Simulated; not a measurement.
Records of electronic-structure calculations.

## Structural relaxation of amorphous Si (169 atoms)

The cell holds 169 atoms: 169 Si. Its edges and angles: a = 15.165 Å, b = 15.165 Å, c = 15.165 Å, α = 90.0°, β = 90.0°, γ = 90.0°. 169 atoms (169 Si) placed at random at 2.26 g/cm^3, melted at 2500 K for 20 ps at fixed volume with the modified Tersoff potential (Kumagai, Izumi, Hara and Sakai, Comput. Mater. Sci. 39, 457 (2007)). Quenched from 2500 K to 300 K at 20 K/ps and fixed volume, held 5 ps. The density is a measured one.; then relaxed.

```yaml
method: Kohn-Sham DFT, PBE, PAW (set soft_2), plane waves
program: unnamed code
settings_of_one_run: cutoff 420 eV, 1×1×1 k-mesh, Gaussian occupations, smearing width 0.025 eV, threads 4, repeats 1×1×1
cost: 3 runs, 8.6 min in all on 4 threads of Arm Neoverse V1, shared host (the runs of this entry)
notes: One k-point samples the zone, so gaps and level spacings can miss the band edges. Only the Γ point is sampled, in a cell whose shortest periodic width is 15 Å.
energy_change_in_the_relaxation: -45.82 meV/atom
r_m_s_displacement: 0.228 Å
largest_displacement: 0.602 Å
free_energy_per_atom: -635.5587 eV/atom
pressure: -0.09302 GPa
r_m_s_force_component: 0.00772 eV/Å
spacing_of_highest_filled_and_lowest_empty_level: 0.0872 eV
wall_time_of_the_3_dft_runs: 8.6 min
```

Relaxation lowers the energy by 45.8 meV/atom and moves atoms by 0.23 Å r.m.s.; the r.m.s. force component goes from 0.46 to 0.0077 eV/Å, the pressure goes from 0.059 to -0.093 GPa. By the final cutoffs 8 of 347 bonded pairs parted and 3 joined. From the first step to the last the energy fell by 7.744 eV, and the largest move was 0.60 Å (Si64).

[Logs are printed without paths, hosts, clocks, repeated set-up lines and the standing remarks that a program may print on its own settings, such as how far it seeks lower states.]

[Hosts, paths, dates, database ids (printed as entryN), source tags and the programs' standing remarks are cut or masked in the printed files.]
